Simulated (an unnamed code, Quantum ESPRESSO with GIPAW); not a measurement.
# NaOH: what the 23Na spectrum says of the structure

A crystal of composition NaOH (one database entry, not always the ambient form) has the 23Na spectrum and parameters below, calculated by GIPAW (PBEsol; quadrupolar values from a field gradient by the unnamed code; shifts against aqueous Na+, scatter of the reference line 2 ppm; spans on the shift scale).

Simulated spectrum: 23Na fast MAS, 9.4 T (105.9 MHz), central transition to second order, lines broadened by 2.1 ppm; rigid lattice, with dipolar and J couplings and satellite transitions left out.

```json
{"δ (ppm)": "28.4", "intensity": "0.00"}
{"δ (ppm)": "23.0", "intensity": "0.00"}
{"δ (ppm)": "17.7", "intensity": "0.01"}
{"δ (ppm)": "12.4", "intensity": "0.52"}
{"δ (ppm)": "7.4", "intensity": "1.00"}
{"δ (ppm)": "2.1", "intensity": "0.69"}
{"δ (ppm)": "-3.3", "intensity": "0.68"}
{"δ (ppm)": "-8.2", "intensity": "0.85"}
{"δ (ppm)": "-9.8", "intensity": "0.99"}
{"δ (ppm)": "-13.5", "intensity": "0.67"}
{"δ (ppm)": "-18.9", "intensity": "0.35"}
{"δ (ppm)": "-23.8", "intensity": "0.28"}
{"δ (ppm)": "-29.2", "intensity": "0.24"}
{"δ (ppm)": "-34.5", "intensity": "0.17"}
{"δ (ppm)": "-39.9", "intensity": "0.17"}
{"δ (ppm)": "-44.8", "intensity": "0.17"}
{"δ (ppm)": "-50.1", "intensity": "0.17"}
{"δ (ppm)": "-55.5", "intensity": "0.18"}
{"δ (ppm)": "-60.4", "intensity": "0.21"}
{"δ (ppm)": "-64.9", "intensity": "0.32"}
{"δ (ppm)": "-65.8", "intensity": "0.30"}
{"δ (ppm)": "-71.1", "intensity": "0.16"}
{"δ (ppm)": "-76.0", "intensity": "0.13"}
{"δ (ppm)": "-81.4", "intensity": "0.11"}
{"δ (ppm)": "-86.7", "intensity": "0.09"}
{"δ (ppm)": "-92.1", "intensity": "0.03"}
{"δ (ppm)": "-97.0", "intensity": "0.03"}
{"δ (ppm)": "-102.3", "intensity": "0.03"}
{"δ (ppm)": "-107.7", "intensity": "0.02"}
{"δ (ppm)": "-112.6", "intensity": "0.02"}
{"δ (ppm)": "-118.0", "intensity": "0.02"}
{"δ (ppm)": "-123.3", "intensity": "0.02"}
{"δ (ppm)": "-128.2", "intensity": "0.02"}
{"δ (ppm)": "-133.6", "intensity": "0.00"}
{"δ (ppm)": "-138.9", "intensity": "0.00"}
{"δ (ppm)": "-143.9", "intensity": "0.00"}
```

Most prominent maxima (ppm: height): 7.4: 1.00, -9.8: 0.99, -64.9: 0.32.

| line | δ_iso (ppm) | relative area | span (ppm) | skew | \|C_Q\| (MHz) | η_Q |
| --- | --- | --- | --- | --- | --- | --- |
| A | 19.5 | 1 | 25.3 | -0.87 | 5.14 | 0.31 |
| B | 18.4 | 1 | 35.5 | -0.24 | 2.95 | 0.24 |

Q: What surrounds each Na site, and how symmetric is it?

A and B: η_Q above zero rules out an axis of order three or more.  The structure behind these values (space group Cm; other structures could give like values):

| line | surroundings | neighbours | bonds (Å) | site symmetry |
| --- | --- | --- | --- | --- |
| A | NaO5 | 5 | 2.44 to 2.60 | m |
| B | NaO5 | 5 | 2.29 to 2.66 | m |

Measured cost of this study's runs, whether or not they are used above (PBEsol, NaHO, 6 atoms, k-mesh 5×5×5), on shared hosts:

| program | run | cutoff | hardware | wall time |
| --- | --- | --- | --- | --- |
| unnamed code | SCF and fields at the nuclei | 420 eV | 4 threads of Arm Neoverse V2 | 1.3 s |

Each time is that of one step. Some steps read the files of earlier runs, which need not all be listed here.

[Banner, clock, file and message-heading lines were taken out of the pw.x and gipaw.x logs.]

[Logs are printed without paths, hosts, clocks, repeated set-up lines and the standing remarks that a program may print on its own settings, such as how far it seeks lower states.]

[Hosts, paths, dates, database ids (printed as entryN), source tags and the programs' standing remarks are cut or masked in the printed files.]

[This study's Quantum ESPRESSO runs used a patched development version (8.0dev).]
